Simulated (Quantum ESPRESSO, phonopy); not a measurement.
## GaP: pressure against volume, fitted and tested on a withheld row

System: GaP, 1 Ga and 1 P in the cell, space group F-43m. From the study “Grüneisen parameters and expansion of GaP (F-43m)”.

Method: DFT PBE, scalar-relativistic, plane waves, GBRV ultrasoft pseudopotentials (Quantum ESPRESSO 7.5). Settings shared by all rows: cutoff 45 Ry. The q-mesh is coarse, and the expansion can converge slowly with it. The printed pressures lie 0.45 GPa below −dE/dV of the same runs on average, in a series that spans 6.0 GPa: energy and stress disagree, as they do when the basis is incomplete, so the pressures are not converged.

Computed values, one withheld:

```csv
volume (Å³/atom),pressure (GPa)
20.117,2.596
20.428,?
20.74,0.036
21.051,-1.093
21.362,-2.131
21.777,-3.387
```

**Question.** What pressure should the row at volume = 20.428 Å³/atom hold? Fit a suitable law to the other rows.

**Law.** The bulk modulus is B = −dP/d ln V, and it changes with volume, so the pressure is fitted as a parabola in u = ln(V/21.051). In symbols, P = c0 + c1 u + c2 u², with pressure in GPa.

**Fit.** Least squares on 5 rows gives c0 = -1.09328, c1 = -73.457 and c2 = 172.337.

```csv
volume (Å³/atom),u,computed,fit,computed − fit
20.117,-0.045383,2.596,2.5954,0.0006
20.74,-0.014884,0.036,0.0382,-0.0022
21.051,0,-1.093,-1.0933,0.0003
21.362,0.014666,-2.131,-2.1335,0.0025
21.777,0.033906,-3.387,-3.3858,-0.0012
```

At V = 21.051, where u = 0, the slope gives B = −dP/d ln V = 73.5 GPa. The fit crosses zero pressure at u = -0.0144, V = 20.75 Å³/atom.

**Prediction.** At volume = 20.428 Å³/atom, u = -0.030042, so the law predicts 1.2690 GPa. The computed value is 1.263 GPa, 0.0060 below the prediction (0.5 % of it). The row lies between fitted rows, so this is an interpolation. The miss is 3.7 times the rms residual of the fit, 0.0016.

Measured cost of this study's runs, whether or not they are used above (PBE, GaP, cutoff 45 Ry), on shared hosts:

| program | run | atoms | k-mesh | supercell | hardware | runs | wall time |
| --- | --- | --- | --- | --- | --- | --- | --- |
| Quantum ESPRESSO's pw.x | SCF | 2 | 6×6×6 | – | 8 MPI ranks of Arm Neoverse V1 | 1 | 2.5 s |
| Quantum ESPRESSO's pw.x | cell relaxation | 2 | 8×8×8 | – | 8 MPI ranks of Arm Neoverse V1 | 1 | 15 s |
| Quantum ESPRESSO's pw.x | SCF | 2 | 8×8×8 | – | 8 MPI ranks of Arm Neoverse V1 | 6 | 4 to 4.6 s each |
| Quantum ESPRESSO's ph.x | phonons by linear response | 2 | 8×8×8 | – | 8 MPI ranks of Arm Neoverse V1 | 6 | 67 to 70 s each |
| Quantum ESPRESSO's pw.x | SCF | 16 in the unit cell | 3×3×3 | 2×2×2 | 4 MPI ranks of Arm Neoverse V1 | 7 | 3.9 to 4.1 min each |

Each time is that of one step. Some steps read the files of earlier runs, which need not all be listed here.

[Logs are printed without paths, hosts, clocks, repeated set-up lines and the standing remarks that a program may print on its own settings, such as how far it seeks lower states.]

[Hosts, paths, dates, database ids (printed as entryN), source tags and the programs' standing remarks are cut or masked in the printed files.]

[A step with changed settings may run another functional than the one named; its input shows which.]
